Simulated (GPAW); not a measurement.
**GaP (P6_3mc): G0W0 with GPAW, start to end**

Aim: the G0W0 gap of GaP (P6_3mc) on LDA, step by step.

Calculated with GPAW 26.7.0; LDA and many-body steps on it, plane waves.

## 1. Starting point

It takes space group P6_3mc (No. 186, hexagonal). The conventional cell has a = 3.842 Å, b = 3.842 Å, c = 6.333 Å, α = 90.00°, β = 90.00°, γ = 120.00°. Ga has 4 P at 2.36 to 2.37 Å nearest. Nearest to P lie 4 Ga at 2.36 to 2.37 Å. Farther neighbours are not listed.

As a file:

```cif
data_structure
_symmetry_space_group_name_H-M 'P 1'
_symmetry_Int_Tables_number 1
_cell_length_a 3.8417
_cell_length_b 3.8417
_cell_length_c 6.3329
_cell_angle_alpha 90.000
_cell_angle_beta 90.000
_cell_angle_gamma 120.000
_cell_volume 80.94
loop_
_atom_site_label
_atom_site_type_symbol
_atom_site_fract_x
_atom_site_fract_y
_atom_site_fract_z
_atom_site_occupancy
Ga1 Ga 0.66667 0.33333 0.50005 1
Ga2 Ga 0.33333 0.66667 0.00005 1
P3 P 0.66667 0.33333 0.87395 1
P4 P 0.33333 0.66667 0.37395 1
```

The cell and positions are those that the Materials Project relaxed with its own functionals (PBE, PBE+U or r2SCAN), kept fixed. This is not the form that GaP usually takes at ambient conditions.

## 2. Ground state

This step: GPAW 26.7.0; DFT, LDA, plane waves, PAW.

The ground-state density comes first.

run.py

```python
import json
import numpy as np
from gpaw.mpi import world
from ase import Atoms
from gpaw import GPAW, PW, FermiDirac

atoms = Atoms(['Ga', 'Ga', 'P', 'P'],
    cell=[[3.8417188846, 0.0000000000, 0.0000000000],
      [-1.9208594423, 3.3270261483, 0.0000000000],
      [0.0000000000, 0.0000000000, 6.3329327300]],
    scaled_positions=[[0.6666666667, 0.3333333333, 0.5000544900],
      [0.3333333333, 0.6666666667, 0.0000544900],
      [0.6666666667, 0.3333333333, 0.8739455100],
      [0.3333333333, 0.6666666667, 0.3739455100]],
    pbc=(True, True, True))
calc = GPAW(mode=PW(450),
    xc='LDA',
    kpts={'size': (6, 6, 4), 'gamma': True},
    occupations=FermiDirac(0.001),
    nbands=-8,
    convergence={'density': 1e-6, 'bands': -3},
    maxiter=100,
    txt='gs.txt')
atoms.calc = calc
res = {'energy': atoms.get_potential_energy()}
kpts = calc.get_ibz_k_points()
res['kpts'] = kpts
res['eigenvalues'] = [calc.get_eigenvalues(kpt=k) for k in range(len(kpts))]
res['n_electrons'] = calc.get_number_of_electrons()
calc.write('gs.gpw')

if world.rank == 0:
    with open('result.json', 'w') as f:
        json.dump(res, f, default=lambda x: x.tolist())
```

On the command line:

```
mpirun -n 4 gpaw python run.py
```

Numbers of over 12 decimals in the logs are rounded to 6 here.

The log of the run:

```text
__  _  _
 | _ |_)|_||  |
 |__||  | ||/\| - 26.7.0

Input parameters:
  mode=PW(ecut=450.000000),
  convergence={'density': 1e-06, 'bands': -3},
  kpts=MonkhorstPack(size=(6, 6, 4), gamma=True),
  maxiter=100,
  nbands=-8,
  occupations=Occupations(name='fermi-dirac', width=0.001, fixmagmom=False),
  xc=XC(name='LDA')
  [... matrices ...]
Diagonalizing LCAO Hamiltonian
Converting LCAO to pw mode

            P

            Ga
        P

        Ga

Atoms  # Å, Bohr magnetons
|   | symbol |         x |        y |        z |    initial magnetic moments |
| 0 |     Ga |  1.920859 | 1.109009 | 3.166811 | ( 0.0000,  0.0000,  0.0000) |
| 1 |     Ga | -0.000000 | 2.218017 | 0.000345 | ( 0.0000,  0.0000,  0.0000) |
| 2 |      P |  1.920859 | 1.109009 | 5.534638 | ( 0.0000,  0.0000,  0.0000) |
| 3 |      P | -0.000000 | 2.218017 | 2.368172 | ( 0.0000,  0.0000,  0.0000) |

Unit cell  # Å
| periodic |         x |        y |        z |  lengths |     angles |
|      yes |  3.841719 | 0.000000 | 0.000000 | 3.841719 |  90.000000 |
|      yes | -1.920859 | 3.327026 | 0.000000 | 3.841719 |  90.000000 |
|      yes |  0.000000 | 0.000000 | 6.332933 | 6.332933 | 120.000000 |

Number of symmetries: 6
Symmetry operations  # r_c * U_cc + t_c -> r_c
|   | kind |            matrix            |
| 0 |  σ   |  1, 1, 0,  0,-1, 0,  0, 0, 1 |
| 1 |  E   |  1, 0, 0,  0, 1, 0,  0, 0, 1 |
| 2 |  C3  |  0, 1, 0, -1,-1, 0,  0, 0, 1 |
| 3 |  σ   |  0,-1, 0, -1, 0, 0,  0, 0, 1 |
| 4 |  σ   | -1, 0, 0,  1, 1, 0,  0, 0, 1 |
| 5 |  C3  | -1,-1, 0,  1, 0, 0,  0, 0, 1 |

BZ-sampling:
  Number of BZ points: 144
  Number of IBZ points: 24

  Monkhorst-Pack size: [6, 6, 4]
  Monkhorst-Pack shift: [0.083333, 0.083333, 0.125]

K-points  # in reciprocal-cell coordinates
|     |                                coordinates |     weight |
|   0 | (  0.00000000,   0.00000000,   0.00000000) | 0.00694444 |
|   1 | (  0.00000000,   0.00000000,   0.25000000) | 0.01388889 |
|   2 | (  0.00000000,   0.00000000,   0.50000000) | 0.00694444 |
|   3 | (  0.16666667,   0.00000000,  -0.25000000) | 0.04166667 |
|   4 | (  0.16666667,   0.00000000,   0.00000000) | 0.04166667 |
|   5 | (  0.16666667,   0.00000000,   0.25000000) | 0.04166667 |
|   6 | (  0.16666667,   0.00000000,   0.50000000) | 0.04166667 |
|   7 | (  0.33333333,  -0.16666667,   0.00000000) | 0.04166667 |
|   8 | (  0.33333333,  -0.16666667,   0.25000000) | 0.08333333 |
|   9 | (  0.33333333,  -0.16666667,   0.50000000) | 0.04166667 |
| ... |                                            |            |
|  23 | (  0.50000000,   0.50000000,   0.50000000) | 0.02083333 |

Plane wave coefficients: 1786
Cutoff: 450.000000 eV

Spin-components: 1 (collinear spins)
Bands:           16
Projectors:      20
Spin-degeneracy: 2
Datatype:        complex128

  Storage: CPU
  Wave functions: 10_819_584 bytes (2_704_896 per core)
  Projectors: 15_553_152 bytes (3_888_288 per core)
  [... matrices ...]
Parallelization:
  kpt:    4
  domain: 1
  band:   1

Density:
  Valence electrons: 16.0
  Components: 1
  Grid points: [20 20 32]
  Charge: 0.0  # |e|

Potential:
  Grid points: [20 20 32]

species:
  Ga:
    name:    Gallium
    Z:       31.0
    valence: 3
    core:    28
    charge:  0.0  # [|e|]
    compensation charges:
      type: gauss
      rc: 0.37  # [Å]
      lmax: 2
    cutoffs:
      filter: 2.06  # [Å]
      core: 4.17  # [Å]
    projectors
    | kind |    occ | energy [eV] | rcut [Å] |
    |   4s |  2.000 |      -9.167 |    1.164 |
    |   4p |  1.000 |      -2.734 |    1.164 |
    |    s |        |      18.045 |    1.164 |
    |    p |        |      24.478 |    1.164 |
    |    d |        |       0.000 |    1.164 |

    Using partial waves for Ga as LCAO basis

  P:
    name:    Phosphorus
    Z:       15.0
    valence: 5
    core:    10
    charge:  0.0  # [|e|]
    compensation charges:
      type: gauss
      rc: 0.30  # [Å]
      lmax: 2
    cutoffs:
      filter: 1.69  # [Å]
      core: 1.81  # [Å]
    projectors
    | kind |    occ | energy [eV] | rcut [Å] |
    |   3s |  2.000 |     -14.015 |    0.953 |
    |   3p |  3.000 |      -5.596 |    0.953 |
    |    s |        |      13.197 |    0.953 |
    |    p |        |      21.615 |    0.953 |
    |    d |        |       0.000 |    0.953 |

    Using partial waves for P as LCAO basis

Reference energy: -124161.323821  # eV

eigensolver:
  PPCG
  Converge bands: -3
  niter=2

density mixing:
  MSR1-Mixer
  Pratt-step length: 0.05
  Maximum mixing coefficient: 0.75
  Old densities: 10
  SVD Regularization: 0.005
  Good broyden scale: 1.0
  Trust region scale: 1.0
  Backstep threshold: 4.0
  History deletion threshold: 6.0
  Fourier metric: weight=20.0, sigma=0.015

occupation numbers:
  Fermi-Dirac:
    width: 0.0010  # eV

poisson solver:
  ecut: 3600.000000  # eV

xc functional:
  name: None

Initialization done in: 0.654 s

convergence criteria:
- Maximum integral of absolute [dens]ity change: 1e-06 electrons / valence electron
- Maximum [total energy] change in last 3 cyles: 0.0005 eV / valence electron
- Maximum integral of absolute [eigenst]ate change: 4e-08 eV^2 / valence electron
maximum number of iterations: 100

SCF iterations
|iter     |     time |      energy | eigst |  dens |
|iter:   1|  |  -21.105004 | +0.73 |       |
|iter:   2|  |  -21.035852 | -1.03 | -0.84 |
|iter:   3|  |  -20.680537 | -1.47 | -0.88 |
|iter:   4|  |  -20.674034 | -2.81 | -1.53 |
|iter:   5|  |  -20.673980c| -3.96 | -2.11 |
|iter:   6|  |  -20.674033c| -5.12 | -2.72 |
|iter:   7|  |  -20.674033c| -6.05 | -3.85 |
|iter:   8|  |  -20.674033c| -7.08 | -4.44 |
|iter:   9|  |  -20.674033c| -7.87c| -5.28 |
|iter:  10|  |  -20.674033c| -8.56c| -6.01c|

Converged in 10 steps
SCF loop duration: 1.723 s (0.172 s/step)
Energy contributions relative to reference atoms: (reference = -124161.323821)
  [... matrices ...]
Energy contributions:
  Kinetic:          48.272991
  Coulomb:         -42.638906
  Zero:              0.026331
  External:          0.000000
  Xc:              -26.334448
  Entropy:          -0.000000
  Spinorbit:         0.000000
  ----------------------------
  Free energy:     -20.674033
  Extrapolated:    -20.674033

dipole moment: (-0.000027, -0.000047, -12.729335)  # |e|*Ang

Fermi level: 5.256
Eigenvalues  # (at kpt = [0.000, 0.000, 0.000])
| band index |      eig [eV] | occ [0-2] |
|          0 |        -7.788 |     2.000 |
|          1 |        -5.855 |     2.000 |
|          2 |        -1.984 |     2.000 |
|          3 |         3.566 |     2.000 |
|          4 |         3.566 |     2.000 |
|          5 |         4.630 |     2.000 |
|          6 |         4.820 |     2.000 |
|          7 |         4.820 |     2.000 |
|          8 |         6.064 |     0.000 |
|          9 |         6.516 |     0.000 |
|         10 |         8.402 |     0.000 |
|         11 |         8.402 |     0.000 |
|         12 |         8.781 |     0.000 |
|         13 |        10.295 |     0.000 |
|         14 |        10.295 |     0.000 |
|         15 |        12.948 |     0.000 |

Gap: 1.244 eV
Transition (v -> c):
  (s=0, k=0, n=7, [0.00, 0.00, 0.00]) -> (s=0, k=0, n=8, [0.00, 0.00, 0.00])
No difference between direct/indirect transitions
# Writing to gs.gpw (mode='')
  [... matrices ...]
```

Elapsed: 3.9 s, on 4 MPI ranks of Arm Neoverse V2, shared host; peak memory 0.62 GiB.

This step gave:

- total energy: -20.67 eV
- gap: 1.244 eV
- k of the valence top: 0, 0, 0
- k of the conduction bottom: 0, 0, 0
- least direct gap: 1.244 eV

The gap is direct, at Γ.

## 3. Bands along the symmetry lines

Levels along a band path, at the cheap level, show where the edges lie and whether the meshes to come will hold them.

run.py

```python
import json
import numpy as np
from gpaw.mpi import world
from gpaw import GPAW

path = [[0.000000, 0.000000, 0.000000],
    [0.062500, 0.000000, 0.000000],
    [0.125000, 0.000000, 0.000000],
    [0.187500, 0.000000, 0.000000],
    [0.250000, 0.000000, 0.000000],
    [0.312500, 0.000000, 0.000000],
    [0.375000, 0.000000, 0.000000],
    [0.437500, 0.000000, 0.000000],
    [0.500000, 0.000000, 0.000000],
    [0.479167, 0.041667, 0.000000],
    [0.458333, 0.083333, 0.000000],
    [0.437500, 0.125000, 0.000000],
    [0.416667, 0.166667, 0.000000],
    [0.395833, 0.208333, 0.000000],
    [0.375000, 0.250000, 0.000000],
    [0.354167, 0.291667, 0.000000],
    [0.333333, 0.333333, 0.000000],
    [0.291667, 0.291667, 0.000000],
    [0.250000, 0.250000, 0.000000],
    [0.208333, 0.208333, 0.000000],
    [0.166667, 0.166667, 0.000000],
    [0.125000, 0.125000, 0.000000],
    [0.083333, 0.083333, 0.000000],
    [0.041667, 0.041667, 0.000000],
    [0.000000, 0.000000, 0.000000],
    [0.000000, 0.000000, 0.062500],
    [0.000000, 0.000000, 0.125000],
    [0.000000, 0.000000, 0.187500],
    [0.000000, 0.000000, 0.250000],
    [0.000000, 0.000000, 0.312500],
    [0.000000, 0.000000, 0.375000],
    [0.000000, 0.000000, 0.437500],
    [0.000000, 0.000000, 0.500000],
    [0.062500, 0.000000, 0.500000],
    [0.125000, 0.000000, 0.500000],
    [0.187500, 0.000000, 0.500000],
    [0.250000, 0.000000, 0.500000],
    [0.312500, 0.000000, 0.500000],
    [0.375000, 0.000000, 0.500000],
    [0.437500, 0.000000, 0.500000],
    [0.500000, 0.000000, 0.500000],
    [0.479167, 0.041667, 0.500000],
    [0.458333, 0.083333, 0.500000],
    [0.437500, 0.125000, 0.500000],
    [0.416667, 0.166667, 0.500000],
    [0.395833, 0.208333, 0.500000],
    [0.375000, 0.250000, 0.500000],
    [0.354167, 0.291667, 0.500000],
    [0.333333, 0.333333, 0.500000],
    [0.291667, 0.291667, 0.500000],
    [0.250000, 0.250000, 0.500000],
    [0.208333, 0.208333, 0.500000],
    [0.166667, 0.166667, 0.500000],
    [0.125000, 0.125000, 0.500000],
    [0.083333, 0.083333, 0.500000],
    [0.041667, 0.041667, 0.500000],
    [0.000000, 0.000000, 0.500000],
    [0.500000, 0.000000, 0.500000],
    [0.500000, 0.000000, 0.437500],
    [0.500000, 0.000000, 0.375000],
    [0.500000, 0.000000, 0.312500],
    [0.500000, 0.000000, 0.250000],
    [0.500000, 0.000000, 0.187500],
    [0.500000, 0.000000, 0.125000],
    [0.500000, 0.000000, 0.062500],
    [0.500000, 0.000000, 0.000000],
    [0.333333, 0.333333, 0.500000],
    [0.333333, 0.333333, 0.437500],
    [0.333333, 0.333333, 0.375000],
    [0.333333, 0.333333, 0.312500],
    [0.333333, 0.333333, 0.250000],
    [0.333333, 0.333333, 0.187500],
    [0.333333, 0.333333, 0.125000],
    [0.333333, 0.333333, 0.062500],
    [0.333333, 0.333333, 0.000000]]
calc = GPAW('gs.gpw').fixed_density(kpts=path,
    symmetry='off',
    nbands=18,
    convergence={'bands': 14},
    txt='bands.txt')
res = {}
kpts = calc.get_ibz_k_points()
res['kpts'] = kpts
res['eigenvalues'] = [calc.get_eigenvalues(kpt=k) for k in range(len(kpts))]
res['n_electrons'] = calc.get_number_of_electrons()

if world.rank == 0:
    with open('result.json', 'w') as f:
        json.dump(res, f, default=lambda x: x.tolist())
```

On the command line:

```
mpirun -n 4 gpaw python run.py
```

The log of the run:

```text
Diagonalizing LCAO Hamiltonian
Converting LCAO to pw mode
convergence criteria:
- Maximum integral of absolute [eigenst]ate change: 4e-08 eV^2 / valence electron
maximum number of iterations: 100

SCF iterations
|iter     |     time |      energy | eigst |  dens |
|iter:   1|  |             | +0.82 |       |
|iter:   2|  |             | -0.78 |       |
|iter:   3|  |             | -2.12 |       |
[...]
|iter:   7|  |             | -5.91 |       |
|iter:   8|  |             | -6.86 |       |
|iter:   9|  |             | -7.72c|       |
SCF steps: 9
  __  _  _
 | _ |_)|_||  |
 |__||  | ||/\| - 26.7.0

Input parameters:
  mode=PW(ecut=450.000000),
  convergence={'bands': 14},
  gpts=array([20, 20, 32]),
  kpts=KPoints(kpts=array([[0.      , 0.      , 0.      ],
         [0.0625  , 0.      , 0.      ],
         [0.125   , 0.      , 0.      ],
         [0.1875  , 0.      , 0.      ],
[...]
[0.479167, 0.041667, 0.      ],
         [0.458333, 0.083333, 0.      ],
[...]
[0.416667, 0.166667, 0.      ],
[...]
[0.5     , 0.      , 0.0625  ],
         [0.5     , 0.      , 0.      ],
[...]
[0.333333, 0.333333, 0.125   ],
         [0.333333, 0.333333, 0.0625  ],
         [0.333333, 0.333333, 0.      ]])),
  maxiter=100,
  nbands=18,
  occupations=Occupations(name='fermi-dirac', width=0.001, fixmagmom=False),
  parallel={},
  symmetry=Symmetry(point_group=False, time_reversal=False),
  xc=XC(name='LDA')
  [... matrices ...]
timing:  # [seconds]
  Total: 0.024  # ━━━━━━━━━━━━━━━━━━━━━━━━━━━━━━━━━━━━━━━━━━━━━━━━━━━━━━━━━━━
```

Elapsed: 6.7 s, on 4 MPI ranks; peak memory 0.71 GiB; 26 s of CPU time.

Numbers from this step:

```yaml
gap: 1.244 eV
k_of_the_valence_top: 0, 0, 0
k_of_the_conduction_bottom: 0, 0, 0
least_direct_gap: 1.244 eV
```

The gap is 1.244 eV, as in the run before at this level.

The electronic bands at the labelled points (eV, zero at the top of the highest filled band; v1 is the highest filled band, c1 the lowest empty one):

```csv
point,v4,v3,v2,v1,c1,c2,c3,c4
Γ,-1.25,-0.19,0.00,0.00,1.24,1.70,3.58,3.58
halfway,-3.21,-2.15,-1.07,-0.68,1.90,2.96,4.23,4.54
M,-4.24,-2.76,-2.53,-1.22,1.39,2.78,3.71,4.57
halfway,-4.28,-3.50,-2.64,-2.21,2.68,3.09,4.08,5.36
K,-4.74,-3.17,-3.17,-2.92,2.07,4.94,4.94,6.69
halfway,-3.71,-2.87,-1.31,-1.22,3.18,3.23,3.94,4.13
Γ,-1.25,-0.19,0.00,0.00,1.24,1.70,3.58,3.58
halfway,-1.11,-1.11,-0.23,-0.23,1.45,2.59,3.80,3.80
A,-0.71,-0.71,-0.71,-0.71,2.03,2.03,4.36,4.36
halfway,-2.49,-2.49,-1.54,-1.54,2.34,2.34,4.34,4.34
L,-2.20,-2.20,-2.12,-2.12,1.56,1.56,2.94,2.94
halfway,-3.31,-3.31,-1.88,-1.88,2.20,2.20,4.02,4.02
H,-4.02,-4.02,-1.75,-1.75,2.38,2.38,4.70,4.70
halfway,-2.42,-2.42,-2.21,-2.21,3.10,3.10,4.31,4.31
A,-0.71,-0.71,-0.71,-0.71,2.03,2.03,4.36,4.36
jump to L,-2.20,-2.20,-2.12,-2.12,1.56,1.56,2.94,2.94
halfway,-3.53,-2.59,-2.01,-1.53,1.57,1.67,3.69,4.32
M,-4.24,-2.76,-2.53,-1.22,1.39,2.78,3.71,4.57
jump to H,-4.02,-4.02,-1.75,-1.75,2.38,2.38,4.70,4.70
halfway,-4.55,-3.31,-2.50,-2.50,2.86,3.56,3.56,6.28
K,-4.74,-3.17,-3.17,-2.92,2.07,4.94,4.94,6.69
```

## 4. Empty states on the mesh, 3×3×2 mesh, 193 bands

The sums over transitions need many empty states on a uniform mesh; this step solves for them.

run.py

```python
import json
import numpy as np
from gpaw.mpi import world
from gpaw import GPAW

calc = GPAW('gs.gpw').fixed_density(kpts={'size': (3, 3, 2), 'gamma': True},
    parallel={'domain': 1, 'band': 1},
    txt='nscf.txt')
calc.diagonalize_full_hamiltonian(nbands=193)
calc.write('full.gpw', mode='all')
res = {}
kpts = calc.get_ibz_k_points()
res['kpts'] = kpts
res['eigenvalues'] = [calc.get_eigenvalues(kpt=k) for k in range(len(kpts))]
res['n_electrons'] = calc.get_number_of_electrons()

if world.rank == 0:
    with open('result.json', 'w') as f:
        json.dump(res, f, default=lambda x: x.tolist())
```

On the command line:

```
mpirun -n 4 gpaw python run.py
```

The log of the run:

```text
Diagonalizing LCAO Hamiltonian
Converting LCAO to pw mode
convergence criteria:
- Maximum integral of absolute [eigenst]ate change: 4e-08 eV^2 / valence electron
maximum number of iterations: 100

SCF iterations
|iter     |     time |      energy | eigst |  dens |
|iter:   1|  |             | +0.70 |       |
|iter:   2|  |             | -0.88 |       |
|iter:   3|  |             | -1.90 |       |
[...]
|iter:   8|  |             | -6.28 |       |
|iter:   9|  |             | -7.11 |       |
|iter:  10|  |             | -7.79c|       |
SCF steps: 10
  __  _  _
 | _ |_)|_||  |
 |__||  | ||/\| - 26.7.0

Input parameters:
  mode=PW(ecut=450.000000),
  convergence={'density': 1e-06, 'bands': -3},
  gpts=array([20, 20, 32]),
  kpts=MonkhorstPack(size=(3, 3, 2), gamma=True),
  maxiter=100,
  nbands=16,
  occupations=Occupations(name='fermi-dirac', width=0.001, fixmagmom=False),
  parallel={'domain': 1, 'band': 1},
  xc=XC(name='LDA')
Matrix size: 1761x1761
# Writing to full.gpw (mode='all')
  [... matrices ...]

timing:  # [seconds]
  Total: 11.615  # ━━━━━━━━━━━━━━━━━━━━━━━━━━━━━━━━━━━━━━━━━━━━━━━━━━━━━━━━━━
```

It took 14 s on 4 MPI ranks; peak memory 1.4 GiB.

This step gave:

| Item | Value |
| --- | --- |
| gap | 1.244 eV |
| k of the valence top | 0, 0, 0 |
| k of the conduction bottom | 0, 0, 0 |
| least direct gap | 1.244 eV |
| k points computed | 6 |
| lowest point of the top converged band, above the valence top | 89.3293 eV |

On this mesh the gap is 1.244 eV.

(Part 1 of 2 ends here.)

[Paths, hosts, dates, memory and timing lines, banners, echoed tables and standing remarks are left out of the program output.]

[Logs are printed without paths, hosts, clocks, repeated set-up lines and the standing remarks that a program may print on its own settings, such as how far it seeks lower states.]

[Runs of the session that timed out or met a known fault of the program may be left out.]

[Hosts, paths, dates, database ids (printed as entryN), source tags and the programs' standing remarks are cut or masked in the printed files.]
